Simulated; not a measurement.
## SrO (Fm-3m): Ag_Sr, q = +1

How does the lattice of SrO (Fm-3m) respond to Ag_Sr at charge +1, and which states lie at the filling edge? The model is a cell of 54 host atoms with 1 Sr taken out and 1 Ag put in.

Method: plane-wave PAW DFT, r2SCAN; relaxation and single points of a defect supercell at fixed charge in a uniform background.

### 1. Starting point

The cell holds 54 atoms: 26 Sr, 27 O and 1 Ag. Its edges and angles: a = 10.947 Å, b = 10.947 Å, c = 10.947 Å, α = 60.0°, β = 60.0°, γ = 60.0°. It derives from SrO (space group Fm-3m). Nearest the centre at fractional (0.500, 0.500, 0.500): Ag27 at 0.00 Å, O30 at 2.58 Å, O36 at 2.58 Å, O52 at 2.58 Å, O48 at 2.58 Å, O46 at 2.58 Å, O34 at 2.58 Å, Sr11 at 3.65 Å. The cell carries charge +1.

Screening for the image-charge correction: ε∞ = 3.86, ε0 = 21.43, computed on the host (DFPT, PBEsol, on the r2SCAN cell), and a cell off the functional's own equilibrium shifts the ionic part.

The cell's shortest repeat is 10.9 Å.

The run is spin-polarised, with the moment locked to 2 μB.

### 2. Geometry, r2SCAN

Each atom starts 0.05 Å or so off its site in a random direction: a symmetric start keeps its symmetry, and would miss off-centre moves and Jahn–Teller distortions. Forces are taken at one point at (¼, ¼, ¼). The cell holds 1 electron fewer than the neutral one, with a uniform background that keeps it neutral on the whole. The moment is locked at 2 μB to get this spin state; other moments, where tried, are runs of their own.

Input file qp1_M2.relax/input.yaml:

```yaml
crystal:
  lattice:
    - [0.0, 7.74040792, 7.74040792]
    - [7.74040792, 0.0, 7.74040792]
    - [7.74040792, 7.74040792, 0.0]
  atoms:
    - { symbol: Sr, position: [0.16666667, 0.16666667, 0.16666667] }
    - { symbol: O, position: [0.0, 0.0, 0.0] }
    - { symbol: Sr, position: [0.16666667, 0.16666667, 0.5] }
    - { symbol: O, position: [0.0, 0.0, 0.33333333] }
    - { symbol: Sr, position: [0.16666667, 0.16666667, 0.83333333] }
    - { symbol: O, position: [0.0, 0.0, 0.66666667] }
    - { symbol: Sr, position: [0.16666667, 0.5, 0.16666667] }
    - { symbol: O, position: [0.0, 0.33333333, 0.0] }
    - { symbol: Sr, position: [0.16666667, 0.5, 0.5] }
    - { symbol: O, position: [0.0, 0.33333333, 0.33333333] }
    - { symbol: Sr, position: [0.16666667, 0.5, 0.83333333] }
    - { symbol: O, position: [0.0, 0.33333333, 0.66666667] }
    - { symbol: Sr, position: [0.16666667, 0.83333333, 0.16666667] }
    - { symbol: O, position: [0.0, 0.66666667, 0.0] }
    - { symbol: Sr, position: [0.16666667, 0.83333333, 0.5] }
    - { symbol: O, position: [0.0, 0.66666667, 0.33333333] }
    - { symbol: Sr, position: [0.16666667, 0.83333333, 0.83333333] }
    - { symbol: O, position: [0.0, 0.66666667, 0.66666667] }
    - { symbol: Sr, position: [0.5, 0.16666667, 0.16666667] }
    - { symbol: O, position: [0.33333333, 0.0, 0.0] }
    - { symbol: Sr, position: [0.5, 0.16666667, 0.5] }
    - { symbol: O, position: [0.33333333, 0.0, 0.33333333] }
    - { symbol: Sr, position: [0.5, 0.16666667, 0.83333333] }
    - { symbol: O, position: [0.33333333, 0.0, 0.66666667] }
    - { symbol: Sr, position: [0.5, 0.5, 0.16666667] }
    - { symbol: O, position: [0.33333333, 0.33333333, 0.0] }
    - { symbol: Ag, position: [0.5, 0.5, 0.5] }
    - { symbol: O, position: [0.33333333, 0.33333333, 0.33333333] }
    - { symbol: Sr, position: [0.5, 0.5, 0.83333333] }
    - { symbol: O, position: [0.33333333, 0.33333333, 0.66666667] }
    - { symbol: Sr, position: [0.5, 0.83333333, 0.16666667] }
    - { symbol: O, position: [0.33333333, 0.66666667, 0.0] }
    - { symbol: Sr, position: [0.5, 0.83333333, 0.5] }
    - { symbol: O, position: [0.33333333, 0.66666667, 0.33333333] }
    - { symbol: Sr, position: [0.5, 0.83333333, 0.83333333] }
    - { symbol: O, position: [0.33333333, 0.66666667, 0.66666667] }
    - { symbol: Sr, position: [0.83333333, 0.16666667, 0.16666667] }
    - { symbol: O, position: [0.66666667, 0.0, 0.0] }
    - { symbol: Sr, position: [0.83333333, 0.16666667, 0.5] }
    - { symbol: O, position: [0.66666667, 0.0, 0.33333333] }
    - { symbol: Sr, position: [0.83333333, 0.16666667, 0.83333333] }
    - { symbol: O, position: [0.66666667, 0.0, 0.66666667] }
    - { symbol: Sr, position: [0.83333333, 0.5, 0.16666667] }
    - { symbol: O, position: [0.66666667, 0.33333333, 0.0] }
    - { symbol: Sr, position: [0.83333333, 0.5, 0.5] }
    - { symbol: O, position: [0.66666667, 0.33333333, 0.33333333] }
    - { symbol: Sr, position: [0.83333333, 0.5, 0.83333333] }
    - { symbol: O, position: [0.66666667, 0.33333333, 0.66666667] }
    - { symbol: Sr, position: [0.83333333, 0.83333333, 0.16666667] }
    - { symbol: O, position: [0.66666667, 0.66666667, 0.0] }
    - { symbol: Sr, position: [0.83333333, 0.83333333, 0.5] }
    - { symbol: O, position: [0.66666667, 0.66666667, 0.33333333] }
    - { symbol: Sr, position: [0.83333333, 0.83333333, 0.83333333] }
    - { symbol: O, position: [0.66666667, 0.66666667, 0.66666667] }
  host:
    repeats: [3, 3, 3]
    atoms:
      - { symbol: Sr, position: [0.5, 0.5, 0.5] }
      - { symbol: O, position: [0.0, 0.0, 0.0] }
total_charge: 1
basis:
  ecutwfc: 500
  xc_grid: 2
hamiltonian:
  xc: r2scan
  pseudopotentials: { kind: paw, paw: { folder: soft_1 } }
kpoints:
  mp_grid: { grid: [1, 1, 1], shift: [0.25, 0.25, 0.25] }
magnetization:
  spin_polarized: true
  initial_magnetization: 2
  spin_locking: { lock_magnetization: hard }
scf:
  occupations: { method: fixed }
  max_iter: 100
output:
  forces: true
  charged_corrections:
    epsilon: 3.86
    static_epsilon: 21.43
    defect_position: [0.5, 0.5, 0.5]
relax:
  f_tol: 0.02
  max_steps: 80
  random_displacement: { amplitude: 0.05, seed: 214 }
checkpoint:
  write: "../qp1_M2.relax.run"
  compress: false
  write_wavefunctions: true
  write_every: 100000
```

Launch:

```bash
$ dft run input.yaml --threads 4 --pin off --max-ram 15073MiB --backend cpu --events-out ev --progress --plain --runs-dir out
```

Numbers of over 12 decimals in the logs are rounded to 6 here.

The program printed:

```text
[... repeated set-up lines and file paths are left out, and long positions are rounded to six places ...]
Warning: This run holds its total moment fixed (magnetization.spin_locking.lock_magnetization: hard) and mixes its density by anderson or broyden (scf.mixing.algorithm, typed or taken by auto). [...]
Engine: dft, aarch64-unknown-linux-gnu
Pseudopotentials: kind: paw
Pseudopotential: Sr, paw, valence charge 10, recommended cutoff 500 eV (meta_gga), soft_1/Sr.paw
Pseudopotential: O, paw, valence charge 6, recommended cutoff 500 eV (meta_gga), soft_1/O.paw
Pseudopotential: Ag, paw, valence charge 19, recommended cutoff 500 eV (meta_gga), soft_1/Ag.paw
Functional definition: r2SCAN
  parameter k0 = 0.174
  parameter k1 = 0.065
  parameter a1 = 4.9479
  exchange = r2scan_x(k0 = k0, k1 = k1, a1 = a1)
  correlation = r2scan_c
Crystal: 54 atoms, lattice volume = 927.516 Å³
Basis set: ecut = 500 eV, 23505 PW (Γ), exchange–correlation on 160×160×160 points (8 copies of the dense FFT grid, shifted against one another)
Bands: 275, of which v1, the nominal top of the filled ones, is band 220 counted from 1 (219 counted from 0)
Symmetry: 1 space group operations
k-points: 1
Non-local potential: Sr, projectors of the file, l = 0: 3, l = 1: 2, l = 2: 2
Non-local potential: O, projectors of the file, l = 0: 2, l = 1: 2, l = 2: 1
Non-local potential: Ag, projectors of the file, l = 0: 3, l = 1: 2, l = 2: 2, l = 3: 1
PAW form: soft (Blöchl's): semilocal exchange-correlation on the pseudo side does not see the compensation charge
PAW frozen core: Sr, regenerated for the run's functional (the file was generated under x = pbe(κ = 0.804, μ = 0.219515), c = pbe(β = 0.066725))
PAW frozen core: O, regenerated for the run's functional (the file was generated under x = pbe(κ = 0.804, μ = 0.219515), c = pbe(β = 0.066725))
PAW frozen core: Ag, regenerated for the run's functional (the file was generated under x = pbe(κ = 0.804, μ = 0.219515), c = pbe(β = 0.066725))
PAW one-centre angular grid: Sr, 302 points (default); XC on 160 Gauss nodes
PAW one-centre angular grid: O, 302 points (default); XC on 160 Gauss nodes
PAW one-centre angular grid: Ag, 590 points (default); XC on 160 Gauss nodes
Initial density: superposition of atomic densities (chi_scale 0.1, normalization cell, long waves kept (reshape's long-wave potential 0.31 eV rms))
Starting moments: Σ|m| = 2 μB on 54 of 54 sites
Initial wavefunctions: pseudopotential atomic-orbital guess
Functional: x = r2scan, c = r2scan; τ floored in thin density (d = 2e-4 eV/Å³)
SCF iter   1: F=—  HF=-115500.137977 eV  |F-HF|=—  |Δ(HF+E_count)|=         —  Δρ=8.66e-2 (↑7.99e-2 ↓8.66e-2)  dr2=6.62e2  dr2_τ=2.89e0  dr2_m=1.85e-1  M=2.000 μB ∫|m|=2.011 μB  β_m=1.20  ethr=3.10e-3  ⟨swp⟩=12.0  Hψ=3010  notcnv=0  defer=102
preconditioner: auto → Resta (q_TF=auto, 2.409 Å⁻¹)  ε∞=3.3  [insulator: Δε(μ)=0.046 eV  Ē_g=15.695 eV  n_scr=228 (ndim 8)  ℏωp=23.8 eV  f_vac=0.000  ε∞_Penn≈3.3]
spin=Collinear: Resta preconditioning applied to the charge; magnetization (m = ρ↑ − ρ↓) channel mixes plain (no charge-response kernel on spin).
SCF iter   2: F=—  HF=-115497.213886 eV  |F-HF|=—  |Δ(HF+E_count)|=    2.92e0  Δρ=4.71e-2 (↑3.54e-2 ↓4.71e-2)  dr2=7.48e1  dr2_τ=2.48e0  dr2_m=7.79e-1  M=2.000 μB ∫|m|=2.100 μB  β_m=1.20  ethr=3.10e-3  ⟨swp⟩=6.0  Hψ=2410  notcnv=0  defer=105  κ⁻¹=1.0e0(r=1)
SCF iter   3: F=—  HF=-115485.833531 eV  |F-HF|=—  |Δ(HF+E_count)|=    1.14e1  Δρ=2.86e-2 (↑2.54e-2 ↓2.86e-2)  dr2=3.34e1  dr2_τ=2.79e-1  dr2_m=3.91e-1  M=2.000 μB ∫|m|=2.194 μB  β_m=1.20  ethr=3.10e-3  ⟨swp⟩=3.0  Hψ=1050  notcnv=0  defer=104  κ⁻¹=1.3e-2(r=2)
SCF iter   4: F=—  HF=-115481.959894 eV  |F-HF|=—  |Δ(HF+E_count)|=    3.87e0  Δρ=2.05e-2 (↑1.72e-2 ↓2.05e-2)  dr2=1.53e1  dr2_τ=1.40e-1  dr2_m=3.22e-1  M=2.000 μB ∫|m|=2.293 μB  β_m=1.20  ethr=3.10e-3  ⟨swp⟩=2.5  Hψ=1041  notcnv=0  defer=104  κ⁻¹=3.5e-3(r=3)
SCF iter   5: F=—  HF=-115480.332321 eV  |F-HF|=—  |Δ(HF+E_count)|=    1.63e0  Δρ=1.15e-2 (↑8.91e-3 ↓1.15e-2)  dr2=4.00e0  dr2_τ=3.49e-2  dr2_m=1.55e-1  M=2.000 μB ∫|m|=2.530 μB  β_m=1.20  ethr=3.10e-3  ⟨swp⟩=3.0  Hψ=1043  notcnv=0  defer=104  κ⁻¹=1.0e-3(r=4)
SCF iter   6: F=—  HF=-115480.367994 eV  |F-HF|=—  |Δ(HF+E_count)|=   3.57e-2  Δρ=6.19e-3 (↑6.19e-3 ↓5.98e-3)  dr2=1.36e0  dr2_τ=1.87e-2  dr2_m=2.70e-2  M=2.000 μB ∫|m|=2.565 μB  β_m=1.20  ethr=9.10e-4  ⟨swp⟩=2.5  Hψ=1035  notcnv=0  defer=105  κ⁻¹=7.9e-4(r=5)
SCF iter   7: F=—  HF=-115480.624679 eV  |F-HF|=—  |Δ(HF+E_count)|=   2.57e-1  Δρ=4.77e-3 (↑4.45e-3 ↓4.77e-3)  dr2=9.00e-1  dr2_τ=9.41e-3  dr2_m=5.59e-3  M=2.000 μB ∫|m|=2.551 μB  β_m=1.20  ethr=3.09e-4  ⟨swp⟩=3.0  Hψ=682  notcnv=0  defer=106  κ⁻¹=1.4e-4(r=6)
SCF iter   8: F=—  HF=-115480.665629 eV  |F-HF|=—  |Δ(HF+E_count)|=   4.10e-2  Δρ=2.93e-3 (↑1.76e-3 ↓2.93e-3)  dr2=1.05e-1  dr2_τ=3.32e-3  dr2_m=2.82e-2  M=2.000 μB ∫|m|=2.487 μB  β_m=1.20  ethr=2.05e-4  ⟨swp⟩=3.0  Hψ=904  notcnv=0  defer=106  κ⁻¹=5.3e-5(r=7)
SCF iter   9: F=—  HF=-115480.684445 eV  |F-HF|=—  |Δ(HF+E_count)|=   1.88e-2  Δρ=1.44e-3 (↑9.14e-4 ↓1.44e-3)  dr2=4.12e-2  dr2_τ=7.59e-4  dr2_m=3.09e-3  M=2.000 μB ∫|m|=2.502 μB  β_m=1.20  ethr=2.38e-5  ⟨swp⟩=3.5  Hψ=1064  notcnv=0  defer=104  κ⁻¹=1.5e-5(r=8)
SCF iter  10: F=—  HF=-115480.687558 eV  |F-HF|=—  |Δ(HF+E_count)|=   3.11e-3  Δρ=6.89e-4 (↑6.09e-4 ↓6.89e-4)  dr2=1.39e-2  dr2_τ=1.90e-4  dr2_m=3.23e-4  M=2.000 μB ∫|m|=2.511 μB  β_m=1.20  ethr=9.36e-6  ⟨swp⟩=3.0  Hψ=976  notcnv=0  defer=106  κ⁻¹=8.9e-5(r=8)
SCF iter  11: F=—  HF=-115480.691155 eV  |F-HF|=—  |Δ(HF+E_count)|=   3.60e-3  Δρ=3.82e-4 (↑2.20e-4 ↓3.82e-4)  dr2=2.42e-3  dr2_τ=5.33e-5  dr2_m=2.43e-4  M=2.000 μB ∫|m|=2.512 μB  β_m=1.20  ethr=3.17e-6  ⟨swp⟩=2.5  Hψ=902  notcnv=0  defer=106  κ⁻¹=7.5e-5(r=8)
SCF iter  12: F=—  HF=-115480.693422 eV  |F-HF|=—  |Δ(HF+E_count)|=   2.27e-3  Δρ=1.47e-4 (↑1.11e-4 ↓1.47e-4)  dr2=5.15e-4  dr2_τ=9.42e-6  dr2_m=2.34e-5  M=2.000 μB ∫|m|=2.507 μB  β_m=1.20  ethr=5.51e-7  ⟨swp⟩=2.0  Hψ=993  notcnv=0  defer=106  κ⁻¹=4.0e-5(r=8)
SCF iter  13: F=—  HF=-115480.693486 eV  |F-HF|=—  |Δ(HF+E_count)|=   6.46e-5  Δρ=7.98e-5 (↑7.00e-5 ↓7.98e-5)  dr2=1.40e-4  dr2_τ=3.23e-6  dr2_m=4.91e-6  M=2.000 μB ∫|m|=2.508 μB  β_m=1.20  ethr=1.17e-7  ⟨swp⟩=2.0  Hψ=717  notcnv=0  defer=106  κ⁻¹=4.1e-5(r=8)
SCF iter  14: F=—  HF=-115480.693512 eV  |F-HF|=—  |Δ(HF+E_count)|=   2.57e-5  Δρ=5.15e-5 (↑4.89e-5 ↓5.15e-5)  dr2=6.93e-5  dr2_τ=1.22e-6  dr2_m=5.81e-7  M=2.000 μB ∫|m|=2.508 μB  β_m=1.20  ethr=3.19e-8  ⟨swp⟩=1.5  Hψ=612  notcnv=0  defer=106  κ⁻¹=1.8e-5(r=8)
[...]
SCF iter   4: F=—  HF=-115481.282460 eV  |F-HF|=—  |Δ(HF+E_count)|=   1.36e-4  Δρ=1.34e-4 (↑1.34e-4 ↓1.31e-4)  dr2=1.69e-4  dr2_τ=7.46e-6  dr2_m=7.50e-7  M=2.000 μB ∫|m|=2.442 μB  β_m=1.20  ethr=9.44e-8  ⟨swp⟩=2.0  Hψ=745  notcnv=0  defer=103  κ⁻¹=5.4e-3(r=3)
SCF iter   5: F=—  HF=-115481.282552 eV  |F-HF|=—  |Δ(HF+E_count)|=   9.20e-5  Δρ=3.65e-5 (↑3.20e-5 ↓3.65e-5)  dr2=2.42e-5  dr2_τ=5.75e-7  dr2_m=5.40e-7  M=2.000 μB ∫|m|=2.442 μB  β_m=1.20  ethr=3.83e-8  ⟨swp⟩=2.0  Hψ=863  notcnv=0  defer=94  κ⁻¹=7.4e-4(r=4)
SCF iter   6: F=—  HF=-115481.284294 eV  |F-HF|=—  |Δ(HF+E_count)|=   1.74e-3  Δρ=1.32e-5 (↑1.14e-5 ↓1.32e-5)  dr2=4.81e-6  dr2_τ=6.32e-8  dr2_m=8.21e-8  M=2.000 μB ∫|m|=2.442 μB  β_m=1.20  ethr=5.51e-9  ⟨swp⟩=2.0  Hψ=836  notcnv=0  defer=94  κ⁻¹=2.3e-4(r=5)
SCF iter   7: F=—  HF=-115481.284295 eV  |F-HF|=—  |Δ(HF+E_count)|=   6.92e-7  Δρ=8.71e-6 (↑8.71e-6 ↓8.53e-6)  dr2=2.07e-6  dr2_τ=3.00e-8  dr2_m=1.58e-8  M=2.000 μB ∫|m|=2.442 μB  β_m=1.20  ethr=1.09e-9  ⟨swp⟩=2.0  Hψ=577  notcnv=0  defer=94  κ⁻¹=5.9e-5(r=6)
SCF iter   8: F=—  HF=-115481.284296 eV  |F-HF|=—  |Δ(HF+E_count)|=   5.49e-7  Δρ=3.67e-6 (↑3.28e-6 ↓3.67e-6)  dr2=1.93e-7  dr2_τ=7.05e-9  dr2_m=5.80e-9  M=2.000 μB ∫|m|=2.442 μB  β_m=1.20  ethr=4.71e-10  ⟨swp⟩=2.5  Hψ=949  notcnv=0  defer=94  κ⁻¹=1.1e-5(r=7)
SCF iter   9: F=-115481.284296 eV  HF=-115481.284296 eV  |F-HF|=2.11e-8  |Δ(HF+E_count)|=   9.38e-8  Δρ=2.08e-6 (↑2.05e-6 ↓2.08e-6)  dr2=7.26e-8  dr2_τ=1.98e-9  dr2_m=4.63e-10  M=2.000 μB ∫|m|=2.442 μB  ethr=2.27e-11  ⟨swp⟩=3.5  Hψ=1516  notcnv=0
SCF 5 converged in 9 iterations: F = -115481.284296 eV  dr2 = 7.26e-8
relax step   5: F+E_penalty+E_count = -115481.28429563 eV  Δ(F+E_penalty+E_count) = -1.895e-3 eV  max|allowed force component| = 6.584e-3 eV/Å  Δτ_max = 0.0173 Å  (9 SCF iters, accepted)
NSCF: frozen V_eff on 1 k-points
the band table was solved once a step of the walk had ended and its energy, with any forces and stress, was formed, with the checks that follow a solve (2904 applications of the Hamiltonian). They found nothing against the state; [...]
iter 1 solved again at ethr=1.66e-11 eV; its pass at ethr=3.10e-3 eV (dr2=7.28e-8 eV) is discarded
SCF iter   1: F=—  HF=-115481.284296 eV  |F-HF|=—  |Δ(HF+E_count)|=         —  Δρ=2.08e-6 (↑2.05e-6 ↓2.08e-6)  dr2=7.27e-8  dr2_τ=1.98e-9  dr2_m=4.67e-10  M=2.000 μB ∫|m|=2.442 μB  β_m=1.20  ethr=1.66e-11  ⟨swp⟩=1.0  Hψ=1532  notcnv=0
SCF iter   2: F=-115481.284296 eV  HF=-115481.284296 eV  |F-HF|=1.72e-8  |Δ(HF+E_count)|=   1.50e-8  Δρ=1.49e-6 (↑1.47e-6 ↓1.49e-6)  dr2=3.72e-8  dr2_τ=1.03e-9  dr2_m=6.89e-11  M=2.000 μB ∫|m|=2.442 μB  ethr=1.65e-11  ⟨swp⟩=3.0  Hψ=1279  notcnv=0
SCF 6 converged in 2 iterations: F = -115481.284296 eV  dr2 = 3.72e-8
NSCF: frozen V_eff on 1 k-points
the band table was solved once a step of the walk had ended and its energy, with any forces and stress, was formed, with the checks that follow a solve (1948 applications of the Hamiltonian). They found nothing against the state; [...]
SCF converged after 2 iterations
Stability not checked: this state was not tested for a lower state beside it, because the mixer in use, unlike msr1, does not test its closes by its own steps (another_mixer; see scf.mixing.algorithm and scf.lower_state_search)
Magnetization: 2.0000 μB (221.0000 up, 219.0000 down)
Absolute magnetization: 2.4404 μB (∫|ρ↑−ρ↓|, with the PAW one-centre terms)
Spin contamination: 0.0199 ħ² per cell (⟨S²⟩ above its minimum at these occupations)
Per-site moments (μB) at R_I (Å): [(-1.3482855770235676e-5, 1.065635), (0.040928, 1.059306), (-2.2885783964619772e-5, 1.065821), [... 51 left out ...]
Free energy (F): -115481.284296 eV
Harris-Foulkes:  -115481.284296 eV  (|F-HF|=1.72e-8)
Internal energy: -115481.284296 eV  (E = F + TS)
E sigma→0 (E₀):  -115481.284296 eV
Fermi energy:    7.480648 (↑ 7.473728, ↓ 7.480648) eV
--- Per-component energies (eV) ---
  E_band       = -2275.446102
  E_kinetic    = 11150.352787
  E_local      = -26953.707031  (includes V_loc(G=0)·N_el)
  E_nonlocal   = 7472.555366
  E_hartree    = 7970.986217
  E_xc         = -6396.347102
  E_vxc        = -7473.543314  (∫ρ·V_xc dr)
  E_paw        = -78920.687932  (= ΣΔE_a)
  E_vpaw       = -2846.398366  (= ΣTr[D̂ρ^β])
  E_aug_tail   = 0.007511  (compensation charges beyond the density's cutoff)
  E_vtau       = 433.314133  (kinetic-family band-sum trace: ∫τ·v_τ [+ j·A + Jᵃ·Aᵃ] dr)
  E_ewald      = -29799.275454
  E_core_change = -5.168657  (= ΣΔE_core)
  E_smearing   = -0.000000  (= −TS)
  E_closure    = -0.000000  (closes the sum)
  E_deformation_potential = 18.411720  (in the stress; not in F)
  Σ components = -115481.284296   (vs F -115481.284296, Δ=0.00e0)
--- Forces (eV/Å), atoms counted from 1 ---
  atom   1  Sr     0.00122804     0.00158016     0.00102533
  atom   2  O      0.00351030    -0.00110375    -0.00197824
  [... 6 atoms left out ...]
  atom   9  Sr    -0.00119778    -0.00184779    -0.00193361
  [... 1 atom left out ...]
  atom  11  Sr     0.00122478     0.00023970    -0.00268232
  [... 3 atoms left out ...]
  atom  15  Sr     0.00265500    -0.00131811     0.00084940
  [... 11 atoms left out ...]
  atom  27  Ag    -0.00000096    -0.00062476    -0.00102183
  [... 2 atoms left out ...]
  atom  30  O     -0.00096740    -0.00018917     0.00656007
  [... 3 atoms left out ...]
  atom  34  O     -0.00098523     0.00508764    -0.00116160
  [... 1 atom left out ...]
  atom  36  O     -0.00478343     0.00108844     0.00129396
  [... 9 atoms left out ...]
  atom  46  O      0.00490276    -0.00108233    -0.00204118
  [... 1 atom left out ...]
  atom  48  O      0.00124012    -0.00552096     0.00005664
  [... 3 atoms left out ...]
  atom  52  O      0.00162077     0.00058184    -0.00586205
  [... 2 atoms left out ...]
  max |Σ_I F_I| component: 3.37e-3 eV/Å
--- Charged-cell corrections in eV (Makov–Payne, q = +1.000 e, ε = 21.430) ---
  F (periodic)     = -115481.284296  (uncorrected; the corrections below are reported, never added to it)
  E_corr1          = +0.099502  (monopole, q²α_M/2εL)
  F Makov-Payne    = -115481.184794  (F + E_corr1; no measured alignment; for a localised charge, not one spread in a band: unchecked)
  no potential alignment in this run, which stands beside a crystal: run the host's input off dft write-host-input, and read the two finished runs by dft place-levels (neither reads a slab, a wire or a sheet, whose cell leaves a vacuum)
--- Band table (eV) ---
  k-point 0 ↑: bands = ["-86.1798", "-48.7647", "-48.7645", "-48.7559", [... 267 left out ...] "15.5105", "15.5149", "15.6777", "15.6778"]
  k-point 0 ↓: bands = ["-85.5747", "-48.1463", "-48.1462", "-48.1437", [... 267 left out ...] "15.5421", "15.5423", "15.6894", "15.6896"]
--- Relaxed structure (5 steps of the walk, 4 accepted, 0 SCFs on fresh bases) ---
  F+E_penalty+E_count = -115481.28429563 eV   max|allowed force component| = 6.584e-3 eV/Å
  atoms:
    - { symbol: Sr, position: [0.167026, 0.166849, 0.166964] }
    - { symbol: O, position: [0.000200, -8.380320359793228e-5, 2.3107682235860668e-5] }
    [... 6 atoms left out ...]
    - { symbol: Sr, position: [0.168351, 0.499914, 0.500067] }
    [... 1 atom left out ...]
    - { symbol: Sr, position: [0.168403, 0.499968, 0.831782] }
    [... 3 atoms left out ...]
    - { symbol: Sr, position: [0.168405, 0.831653, 0.500066] }
    [... 11 atoms left out ...]
    - { symbol: Ag, position: [0.500130, 0.499968, 0.500063] }
    [... 2 atoms left out ...]
    - { symbol: O, position: [0.340545, 0.340400, 0.659549] }
    [... 3 atoms left out ...]
    - { symbol: O, position: [0.340593, 0.659401, 0.340537] }
    [... 1 atom left out ...]
    - { symbol: O, position: [0.340711, 0.659432, 0.659554] }
    [... 9 atoms left out ...]
    - { symbol: O, position: [0.659609, 0.340417, 0.340518] }
    [... 1 atom left out ...]
    - { symbol: O, position: [0.659706, 0.340469, 0.659624] }
    [... 3 atoms left out ...]
    - { symbol: O, position: [0.659718, 0.659503, 0.340576] }
    [... 2 atoms left out ...]
```

It took 5.3 min on 4 threads of Arm Neoverse V1, shared host; peak memory 3.9 GiB.

Relaxation path:

| step | energy less that of the first step (eV) | largest force component (eV/Å) |
| --- | --- | --- |
| 1 | 0.0000 | 0.6069 |
| 2 | 1.2782 | 1.3296 |
| 3 | -0.5082 | 0.2183 |
| 4 | -0.5889 | 0.0529 |
| 5 | -0.5908 | 0.0066 |

Relaxation step 2 was tried and not accepted.

The atoms that moved most (Å, from the sites as typed, ahead of the random displacement):

| atom | dx | dy | dz | length |
| --- | --- | --- | --- | --- |
| O36 | -0.111 | 0.000 | 0.001 | 0.111 |
| O34 | -0.001 | 0.110 | -0.001 | 0.110 |
| O46 | 0.110 | -0.001 | 0.000 | 0.110 |
| O30 | -0.001 | -0.001 | 0.110 | 0.110 |
| O48 | 0.001 | -0.110 | 0.001 | 0.110 |
| O52 | 0.000 | 0.001 | -0.110 | 0.110 |
| Sr23 | 0.000 | -0.013 | 0.013 | 0.018 |
| Sr31 | 0.000 | 0.013 | -0.012 | 0.018 |

The largest force component ends at 0.0066 eV/Å, within the tolerance of 0.02 eV/Å. The energy fell by 0.59 eV, counted from the randomly displaced start.

Neighbours of Ag27 at the end:

```csv
atom,distance (Å)
O36,2.469
O34,2.470
O46,2.470
O52,2.470
O48,2.470
O30,2.470
Sr31,3.631
Sr43,3.631
Sr15,3.631
Sr23,3.631
Sr39,3.631
Sr11,3.631
Sr33,3.632
Sr45,3.632
Sr29,3.632
Sr21,3.632
```

(Continued in part 2 of 2.)

[Logs are printed without paths, hosts, clocks, repeated set-up lines and the standing remarks that a program may print on its own settings, such as how far it seeks lower states.]

[Hosts, paths, dates, database ids (printed as entryN), source tags and the programs' standing remarks are cut or masked in the printed files.]

[A defect's name tells the site on which it was built; relaxed atoms can leave that site.]

[For some hosts the program warned that the k-mesh of the response run may be too coarse for force constants and the static dielectric constant; such warnings are not shown here.]
